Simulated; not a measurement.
# How many bands does the GW gap of Bi2Te2Se (R-3m) need?

Aim: see how the G0W0 gap of Bi2Te2Se (R-3m) on r2SCAN moves with empty bands and screening cutoff, and what each rung costs.

Calculated with an electronic-structure code; G0W0 on r2SCAN, plane waves, PAW.

## Step 1: Set-up

It takes space group R-3m (No. 166, trigonal). The conventional cell has a = 4.307 Å, b = 4.307 Å, c = 29.995 Å, α = 90.00°, β = 90.00°, γ = 120.00°. Nearest to Bi lie 3 Te at 3.04 Å and 3 Se at 3.08 Å. Te has 3 Bi at 3.04 Å nearest. Nearest to Se lie 6 Bi at 3.08 Å. Farther neighbours and most contacts between anions are not listed.

Geometry: measured lattice cell, ions relaxed with r2SCAN; the structure entry is the Materials Project's. The runs that relaxed it are not among those shown. Spin-orbit coupling is left out unless a step names it. The default PAW set here is soft_2. Its files were made with PBE.

## Step 2: 156 empty bands, screening to 57 eV

Now the one-shot GW correction: screening in the RPA, then the self-energy of the levels asked for.

Contents of input.yaml:

```yaml
crystal:
  lattice:
    - [2.15335, 1.243237, 9.998467]
    - [-2.15335, 1.243237, 9.998467]
    - [0.0, -2.486474, 9.998467]
  atoms:
    - { symbol: Bi, position: [0.6058320132, 0.6058320132, 0.6058320132] }
    - { symbol: Bi, position: [0.3941679868, 0.3941679868, 0.3941679868] }
    - { symbol: Te, position: [0.2144078156, 0.2144078156, 0.2144078156] }
    - { symbol: Te, position: [0.7855921844, 0.7855921844, 0.7855921844] }
    - { symbol: Se, position: [0.0, 0.0, 0.0] }
kpoints:
  mp_grid: { grid: [4, 4, 4] }
hamiltonian:
  xc: r2scan
scf:
  occupations: { method: fixed }
gw:
  n_empty_bands: 156
  ecut_chi: 57
  qp_bands: [v2, c2]
  qp_kpoints: band_edges
  screening: { model: contour_deformation }
```

Launch:

```sh
dft run input.yaml --threads 3 --pin off --max-ram 92160MiB --backend cuda --events-out ev --progress --plain --runs-dir out --devices 1 --max-vram 13GiB  # rebuilt from the run's record
```

Numbers of over 12 decimals in the logs are rounded to 6 here.

Output:

```text
GPUs: using 1 of 1 available (devices: 1).
Engine: dft, x86_64-unknown-linux-gnu
Pseudopotentials: kind: paw
Pseudopotential: Bi, paw, valence charge 15, recommended cutoff 500 eV (meta_gga), Bi.paw
Pseudopotential: Te, paw, valence charge 16, recommended cutoff 500 eV (meta_gga), Te.paw
Pseudopotential: Se, paw, valence charge 16, recommended cutoff 500 eV (meta_gga), Se.paw
Functional definition: r2SCAN
  parameter k0 = 0.174
  parameter k1 = 0.065
  parameter a1 = 4.9479
  exchange = r2scan_x(k0 = k0, k1 = k1, a1 = a1)
  correlation = r2scan_c
device memory: the entry about to start is reckoned to put 4.5 GiB on a device that reports 40.8 GiB free (of which the cap on the GPU budget leaves the run 13.0 GiB)
GPU FFT provider: cuFFT
GPU libraries: cuBLAS 13.8.2, cuFFT 12.4.0, cuSOLVER 12.3.4
Crystal: 5 atoms, lattice volume = 160.603 Å³
Basis set: ecut = 500 eV, 4087 PW (Γ), exchange–correlation on 320×320×320 points (64 copies of the dense FFT grid, shifted against one another)
Bands: 47, of which v1, the nominal top of the filled ones, is band 39 counted from 1 (38 counted from 0)
Symmetry: 12 space group operations
Space group: R-3m (ITA 166), of the structure as read, at distance tolerance 5.4e-5 Å
k-points: 13 of 64
Non-local potential: Bi, projectors of the file, l = 0: 2, l = 1: 2, l = 2: 2, l = 3: 2
Non-local potential: Te, projectors of the file, l = 0: 2, l = 1: 2, l = 2: 2, l = 3: 2
Non-local potential: Se, projectors of the file, l = 0: 2, l = 1: 2, l = 2: 3, l = 3: 1
PAW form: soft (Blöchl's): semilocal exchange-correlation on the pseudo side does not see the compensation charge
PAW frozen core: Bi, regenerated for the run's functional (the file was generated under x = pbe(κ = 0.804, μ = 0.219515), c = pbe(β = 0.066725))
PAW frozen core: Te, regenerated for the run's functional (the file was generated under x = pbe(κ = 0.804, μ = 0.219515), c = pbe(β = 0.066725))
PAW frozen core: Se, regenerated for the run's functional (the file was generated under x = pbe(κ = 0.804, μ = 0.219515), c = pbe(β = 0.066725))
PAW one-centre angular grid: Bi, 590 points (default); XC on 160 Gauss nodes
PAW one-centre angular grid: Te, 590 points (default); XC on 160 Gauss nodes
PAW one-centre angular grid: Se, 590 points (default); XC on 160 Gauss nodes
Initial density: superposition of atomic densities (neutral atoms: chi_scale 0, normalization atom), corrected by the library's trained network
Initial wavefunctions: pseudopotential atomic-orbital guess
GPU buffer pool allocated for 512000 grid points (all kernels)
GPU transforms: local potential: pruned to the plane-wave sphere, on 75×75×75; band sums: pruned to the plane-wave sphere, on 80×80×80
Functional: x = r2scan, c = r2scan; τ floored in thin density (d = 2e-4 eV/Å³)
SCF iter   1: F=—  HF=-44291.528452 eV  |F-HF|=—  |Δ(HF+E_count)|=         —  Δρ=3.79e-3  dr2=3.50e-2  dr2_τ=8.09e-3  ethr=1.77e-3  ⟨swp⟩=4.9  Hψ=2123  notcnv=0  defer=68
preconditioner: auto → Resta (q_TF=auto, 2.419 Å⁻¹)  ε∞=3.8  [insulator: Δε(μ)=0.327 eV  Ē_g=9.265 eV  n_scr=42 (ndim 8)  ℏωp=15.5 eV  f_vac=0.020  ε∞_Penn≈3.8]
SCF iter   2: F=—  HF=-44291.542288 eV  |F-HF|=—  |Δ(HF+E_count)|=   1.38e-2  Δρ=2.03e-3  dr2=9.15e-3  dr2_τ=2.58e-4  ethr=4.48e-5  ⟨swp⟩=2.8  Hψ=1270  notcnv=0  defer=75
SCF iter   3: F=—  HF=-44291.542663 eV  |F-HF|=—  |Δ(HF+E_count)|=   3.75e-4  Δρ=9.19e-4  dr2=2.15e-3  dr2_τ=5.63e-5  ethr=1.17e-5  ⟨swp⟩=3.0  Hψ=738  notcnv=0  defer=75
SCF iter   4: F=—  HF=-44291.542949 eV  |F-HF|=—  |Δ(HF+E_count)|=   2.86e-4  Δρ=3.02e-4  dr2=2.12e-4  dr2_τ=3.91e-6  ethr=2.76e-6  ⟨swp⟩=2.5  Hψ=907  notcnv=0  defer=75
SCF iter   5: F=—  HF=-44291.542991 eV  |F-HF|=—  |Δ(HF+E_count)|=   4.23e-5  Δρ=1.01e-4  dr2=2.01e-5  dr2_τ=3.24e-7  ethr=2.72e-7  ⟨swp⟩=2.0  Hψ=1095  notcnv=0  defer=61
SCF iter   6: F=—  HF=-44291.542996 eV  |F-HF|=—  |Δ(HF+E_count)|=   4.79e-6  Δρ=2.33e-5  dr2=9.88e-7  dr2_τ=3.14e-8  ethr=2.58e-8  ⟨swp⟩=2.0  Hψ=1095  notcnv=0  defer=32
SCF iter   7: F=-44291.542996 eV  HF=-44291.542996 eV  |F-HF|=4.76e-8  |Δ(HF+E_count)|=   5.60e-7  Δρ=6.32e-6  dr2=9.20e-8  dr2_τ=4.22e-9  ethr=1.28e-10  ⟨swp⟩=10.4  Hψ=3267  notcnv=0
SCF 1 converged in 7 iterations: F = -44291.542996 eV  dr2 = 9.20e-8
  greatest PAW one-centre occupation: 1.000 electrons in one spin orbital (limit 2), on the Se atom at site 4 (counted from 0), in its partial waves of l = 2
device memory: the entry about to start is reckoned to put 5.1 GiB (of the 5.1 GiB reckoned in all, the device holds 0.1 GiB already) on a device that reports 41.1 GiB free (of which the cap on the GPU budget leaves the run 13.0 GiB)
NSCF: frozen V_eff on 13 k-points
the band table was solved once the SCF had ended and its energy, with any forces and stress, was formed, with the checks that follow a solve (2679 applications of the Hamiltonian). They found nothing against the state; the energy, forces and stress were not computed again (output.eigenvalues in the input reference)
device memory: the entry about to start is reckoned to put 2.8 GiB on a device that reports 40.5 GiB free (of which the cap on the GPU budget leaves the run 13.0 GiB)
NSCF: frozen V_eff on 13 k-points
G₀W₀ screening: q 1/13
[... further progress lines ...]
device memory: the entry about to start is reckoned to put 0.9 GiB on a device that reports 61.4 GiB free (of which the cap on the GPU budget leaves the run 13.0 GiB)
NSCF: frozen V_eff on 1 k-points
device memory: the entry about to start is reckoned to put 0.9 GiB on a device that reports 60.8 GiB free (of which the cap on the GPU budget leaves the run 13.0 GiB)
NSCF: frozen V_eff on 1 k-points
device memory: the entry about to start is reckoned to put 0.9 GiB on a device that reports 59.9 GiB free (of which the cap on the GPU budget leaves the run 13.0 GiB)
NSCF: frozen V_eff on 1 k-points
SCF converged after 7 iterations
Free energy (F): -44291.542996 eV
Harris-Foulkes:  -44291.542996 eV  (|F-HF|=4.76e-8)
Internal energy: -44291.542996 eV  (E = F + TS)
E sigma→0 (E₀):  -44291.542996 eV
Fermi energy:    9.056196 eV
--- Per-component energies (eV) ---
  E_band       = -1168.770568
  E_kinetic    = 1080.146674
  E_local      = -8332.325905  (includes V_loc(G=0)·N_el)
  E_nonlocal   = -90.313760
  E_hartree    = 3971.711327
  E_xc         = -611.791217
  E_vxc        = -643.427225  (∫ρ·V_xc dr)
  E_paw        = -32674.206444  (= ΣΔE_a)
  E_vpaw       = -1166.509282  (= ΣTr[D̂ρ^β])
  E_aug_tail   = -0.000834  (compensation charges beyond the density's cutoff)
  E_vtau       = 40.241579  (kinetic-family band-sum trace: ∫τ·v_τ [+ j·A + Jᵃ·Aᵃ] dr)
  E_ewald      = -7635.318872
  E_core_change = 0.556035  (= ΣΔE_core)
  E_smearing   = -0.000000  (= −TS)
  E_closure    = -0.000000  (closes the sum)
  Σ components = -44291.542996   (vs F -44291.542996, Δ=0.00e0)
--- Band table (eV; the first three rows and the last of 13) ---
  k-point 0: bands = [... 35 lower, 7.4552, 7.9951, 7.9951, 9.0562, 9.4080, 10.0919, 10.0919, 11.2292, ... 4 higher]
  k-point 1: bands = [... 35 lower, 7.0907, 7.8216, 7.9565, 8.4017, 10.2213, 10.9849, 11.1756, 11.7870, ... 4 higher]
  k-point 2: bands = [... 35 lower, 6.2115, 6.7667, 7.8397, 8.4107, 10.0003, 10.6982, 12.1469, 12.2841, ... 4 higher]
  k-point 12: bands = [... 35 lower, 7.6566, 7.7320, 7.7320, 8.4636, 9.9502, 10.4382, 10.4382, 11.0935, ... 4 higher]
--- G₀W₀: contour deformation, 8 samples at zero and on the imaginary axis and 1 off it, 64 q-points, 156 empty bands' worth ---
  eigenvalues of the whole cell's RPA ε∞ on this k-mesh (on a slab, of 1 + 4πα/V) = 24.4811, 24.4811, 32.2600; static W/v taken at q = 0 is 0.044739
  bands read: the sum over 195 bands ends inside a degenerate multiplet in 2 slots, whose members it reads at an even weight; the widest, k=0: bands 195 to 196 (counted from 1) at 1/2 each
  gw.qp_kpoints: band_edges: 6 of 13 stored k-points solved, in 1 pass; an edge of the gap read off the rows below is read off those points alone
    valence top: of the k-points left out ik 12 came nearest to being solved in a further pass, in band 39 (counted from 1, as in the quasiparticle table): it holds the edge there only if its correction is more favourable than any solved in that band by at least 0.582 eV; those differ by 0.057 eV
    conduction bottom: of the k-points left out ik 12 came nearest to being solved in a further pass, in band 40 (counted from 1, as in the quasiparticle table): it holds the edge there only if its correction is more favourable than any solved in that band by at least 0.542 eV; those differ by 0.101 eV
  `?` marks the rows in doubt; gw_qp.tsv's column doubts and the gw_qp event give each row's grounds
    ik  band        ε_KS         Σx   Σc(E_QP)       V_xc       Z   E_QP_lin       E_QP  E_QP is
     0    38      7.9951   -15.8505     1.5760   -14.4162  0.7556     8.1365     8.1369  root
     0    39      9.0562   -15.0736     0.5454   -14.7309  0.7726     9.2589     9.2590  root
     0    40      9.4080    -9.8323    -2.5886   -12.6326  0.7890     9.6198     9.6198  root
     0    41     10.0919    -9.9265    -2.7261   -13.0424  0.7770    10.4366    10.4817  root ?
     2    38      7.8397   -16.1005     1.7196   -14.5422  0.7526     8.0005     8.0009  root
     2    39      8.4107   -15.4337     1.0665   -14.5394  0.7668     8.5828     8.5829  root
     2    40     10.0003    -9.5354    -2.8186   -12.6007  0.7869    10.2475    10.2469  root
     2    41     10.6982    -9.8222    -2.8565   -13.0706  0.7753    11.0456    11.0901  root
     4    38      7.9367   -15.4779     1.3180   -14.3209  0.7553     8.0972     8.0977  root
     4    39      8.0840   -15.7342     1.4360   -14.4771  0.7541     8.2623     8.2629  root
     4    40     10.8304    -9.9207    -2.9491   -13.1829  0.7731    11.1499    11.1435  root ?
     4    41     11.0816   -10.2273    -3.0332   -13.6596  0.7665    11.4420    11.4807  root
     6    38      7.3424   -15.9525     2.0074   -14.0843  0.7301     7.4809     7.4816  root
     6    39      7.9865   -15.6756     1.3680   -14.4702  0.7611     8.1488     8.1491  root
     6    40     10.5248    -9.1806    -2.8748   -12.2914  0.7853    10.7612    10.7608  root
     6    41     10.8557    -9.2830    -3.1789   -12.7172  0.7571    11.1140    11.1110  root
     7    38      7.8984   -15.7916     1.6078   -14.3218  0.7526     8.0360     8.0364  root
     7    39      8.7203   -14.4068     0.4515   -14.1112  0.7698     8.8761     8.8762  root
     7    40      9.7321   -10.4832    -2.4759   -13.2160  0.7754     9.9908     9.9890  root
     7    41     10.2425   -10.0110    -2.7835   -13.1878  0.7724    10.5948    10.6358  root ?
     8    38      7.9807   -16.0960     1.6579   -14.6114  0.7545     8.1535     8.1539  root
     8    39      8.7176   -15.6849     0.9949   -14.9031  0.7688     8.9304     8.9306  root
     8    40      9.9646    -9.8113    -2.8001   -12.8793  0.7850    10.2335    10.2325  root
     8    41     10.6731   -10.0594    -2.8845   -13.3516  0.7728    11.0460    11.0808  root
```

Elapsed: 32 s, on 1 × NVIDIA H100 80GB HBM3 (shared by 6 runs) with 3 threads of AMD EPYC 7R13 (Zen 3), shared host; peak memory 2.7 GiB.

In the SCF lines HF is the Harris–Foulkes energy and dr2 the Hartree energy of the density residual, in eV; the loop may stop once dr2 is under the threshold and the program's other checks hold. Hψ counts applications of the Hamiltonian.

This step gave:

```
bands summed                                 : 195
RPA ε∞ on this mesh (eigenvalues)            : 24.48, 24.48, 32.26
plane waves in the screening matrix          : 169
q-points in the mesh                         : 64
G0W0 gap on the mesh                         : 0.3608 eV
k of the valence top                         : 0, 0, 0
k of the conduction bottom                   : 0, 0, 0
starting gap on the mesh                     : 0.3518 eV
Z at the valence top                         : 0.7726
Z at the conduction bottom                   : 0.7890
least direct G0W0 gap on the computed points : 0.3608 eV
```

The gap on the mesh goes from 0.35 eV to 0.36 eV, a correction of +0.01 eV. Between the two edge states, bare exchange in place of the xc potential would open the gap by 3.14 eV, and correlation takes back 3.13 eV.

## Step 3: 443 empty bands, screening to 114 eV

Another rung: the empty bands reach about as high as the screening cutoff, so the two stay in balance.

Changes to input.yaml since step 2:

```diff
@@ -18,4 +18,4 @@
 gw:
-  n_empty_bands: 156
-  ecut_chi: 57
+  n_empty_bands: 443
+  ecut_chi: 114
   qp_bands: [v2, c2]
```

Output:

```text
GPUs: using 1 of 1 available (devices: 1).
[...]
GPU FFT provider: cuFFT
GPU libraries: cuBLAS 13.8.2, cuFFT 12.4.0, cuSOLVER 12.3.4
Crystal: 5 atoms, lattice volume = 160.603 Å³
Basis set: ecut = 500 eV, 4087 PW (Γ), exchange–correlation on 320×320×320 points (64 copies of the dense FFT grid, shifted against one another)
Bands: 47, of which v1, the nominal top of the filled ones, is band 39 counted from 1 (38 counted from 0)
Symmetry: 12 space group operations
[...]
k-points: 13 of 64
[...]
GPU buffer pool allocated for 512000 grid points (all kernels)
[...]
SCF iter   1: F=—  HF=-44291.528452 eV  |F-HF|=—  |Δ(HF+E_count)|=         —  Δρ=3.79e-3  dr2=3.50e-2  dr2_τ=8.09e-3  ethr=1.77e-3  ⟨swp⟩=4.9  Hψ=2123  notcnv=0  defer=68
[...]
SCF iter   7: F=-44291.542996 eV  HF=-44291.542996 eV  |F-HF|=4.76e-8  |Δ(HF+E_count)|=   5.60e-7  Δρ=6.32e-6  dr2=9.20e-8  dr2_τ=4.22e-9  ethr=1.28e-10  ⟨swp⟩=10.4  Hψ=3267  notcnv=0
SCF 1 converged in 7 iterations: F = -44291.542996 eV  dr2 = 9.20e-8
[...]
NSCF: frozen V_eff on 13 k-points
[...]
G₀W₀ screening: q 1/13
[... further progress lines ...]
[...]
SCF converged after 7 iterations
Free energy (F): -44291.542996 eV
[...]
Internal energy: -44291.542996 eV  (E = F + TS)
E sigma→0 (E₀):  -44291.542996 eV
Fermi energy:    9.056196 eV
[...]
--- Band table (eV; the first three rows and the last of 13) ---
  k-point 0: bands = [... 35 lower, 7.4552, 7.9951, 7.9951, 9.0562, 9.4080, 10.0919, 10.0919, 11.2292, ... 4 higher]
  k-point 1: bands = [... 35 lower, 7.0907, 7.8216, 7.9565, 8.4017, 10.2213, 10.9849, 11.1756, 11.7870, ... 4 higher]
  k-point 2: bands = [... 35 lower, 6.2115, 6.7667, 7.8397, 8.4107, 10.0003, 10.6982, 12.1469, 12.2841, ... 4 higher]
  k-point 12: bands = [... 35 lower, 7.6566, 7.7320, 7.7320, 8.4636, 9.9502, 10.4382, 10.4382, 11.0935, ... 4 higher]
[...]
0    38      7.9951   -15.8505     1.2165   -14.4162  0.7525     7.7765     7.7773  root
     0    39      9.0562   -15.0736     0.1550   -14.7309  0.7693     8.8686     8.8685  root
     0    40      9.4080    -9.8323    -2.9011   -12.6326  0.7871     9.3073     9.3073  root
     0    41     10.0919    -9.9265    -3.0946   -13.0424  0.7748    10.1132    10.1132  root
     2    38      7.8397   -16.1005     1.3639   -14.5422  0.7493     7.6448     7.6453  root
     2    39      8.4107   -15.4337     0.6971   -14.5394  0.7633     8.2133     8.2135  root
     2    40     10.0003    -9.5354    -3.1306   -12.6007  0.7849     9.9350     9.9350  root
     2    41     10.6982    -9.8222    -3.2294   -13.0706  0.7730    10.7172    10.7172  root
[...]
8    38      7.9807   -16.0960     1.2954   -14.6114  0.7510     7.7912     7.7915  root
     8    39      8.7176   -15.6849     0.6062   -14.9031  0.7652     8.5418     8.5420  root
     8    40      9.9646    -9.8113    -3.1225   -12.8793  0.7829     9.9101     9.9101  root
     8    41     10.6731   -10.0594    -3.2584   -13.3516  0.7705    10.7069    10.7068  root
```

The job ended after 72 s (1 × NVIDIA H100 80GB HBM3 (shared by 6 runs) with 3 threads; peak memory 3.4 GiB; 2.2 min of CPU time).

Numbers from this step:

- bands summed: 482
- RPA ε∞ on this mesh (eigenvalues): 24.42, 24.42, 32.24
- plane waves in the screening matrix: 449
- q-points in the mesh: 64
- G0W0 gap on the mesh: 0.4387 eV
- k of the valence top: 0, 0, 0
- k of the conduction bottom: 0, 0, 0
- starting gap on the mesh: 0.3518 eV
- Z at the valence top: 0.7693
- Z at the conduction bottom: 0.7871
- least direct G0W0 gap on the computed points: 0.4387 eV

Against the run with 4×4×4 mesh, 156 empty bands, screening to 57 eV, the gap moves by +0.08 eV.

## Step 4: 955 empty bands, screening to 190 eV

Changes to input.yaml since step 3:

```diff
@@ -18,4 +18,4 @@
 gw:
-  n_empty_bands: 443
-  ecut_chi: 114
+  n_empty_bands: 955
+  ecut_chi: 190.0
   qp_bands: [v2, c2]
```

Output:

```text
GPUs: using 1 of 1 available (devices: 1).
[...]
GPU FFT provider: cuFFT
GPU libraries: cuBLAS 13.8.2, cuFFT 12.4.0, cuSOLVER 12.3.4
Crystal: 5 atoms, lattice volume = 160.603 Å³
Basis set: ecut = 500 eV, 4087 PW (Γ), exchange–correlation on 320×320×320 points (64 copies of the dense FFT grid, shifted against one another)
Bands: 47, of which v1, the nominal top of the filled ones, is band 39 counted from 1 (38 counted from 0)
[...]
2    41     10.6982    -9.8222    -3.3556   -13.0706  0.7726    10.5911    10.5910  root
[...]
8    38      7.9807   -16.0960     1.1593   -14.6114  0.7506     7.6496     7.6554  root
     8    39      8.7176   -15.6849     0.3849   -14.9031  0.7645     8.3431     8.3207  root
     8    40      9.9646    -9.8113    -3.2616   -12.8793  0.7824     9.7711     9.7710  root
     8    41     10.6731   -10.0594    -3.3897   -13.3516  0.7700    10.5756    10.5755  root
[key lines of the parts left out:]
SCF converged after 7 iterations
Free energy (F): -44291.542996 eV
Fermi energy:    9.056196 eV
```

Run time: 2.5 min. Hardware: 1 × NVIDIA H100 80GB HBM3 (shared by 6 runs) with 3 threads; peak memory 5.4 GiB.

Numbers from this step:

```
bands summed                                 : 994
RPA ε∞ on this mesh (eigenvalues)            : 24.42, 24.42, 32.23
plane waves in the screening matrix          : 971
G0W0 gap on the mesh                         : 0.5104 eV
k of the valence top                         : 0, 0, 0
k of the conduction bottom                   : 0, 0, 0
starting gap on the mesh                     : 0.3518 eV
least direct G0W0 gap on the computed points : 0.5104 eV
```

Against the run with 4×4×4 mesh, 443 empty bands, screening to 114 eV, the gap moves by +0.07 eV.

(Continued in part 2 of 2.)

[Paths, hosts, dates, memory and timing lines, banners, echoed tables and standing remarks are left out of the program output.]

[Logs are printed without paths, hosts, clocks, repeated set-up lines and the standing remarks that a program may print on its own settings, such as how far it seeks lower states.]

[Runs of the session that timed out or met a known fault of the program may be left out.]

[Cells called generated may have been cut or substituted from an entry of the Crystallography Open Database or the Materials Project.]

[Hosts, paths, dates, database ids (printed as entryN), source tags and the programs' standing remarks are cut or masked in the printed files.]
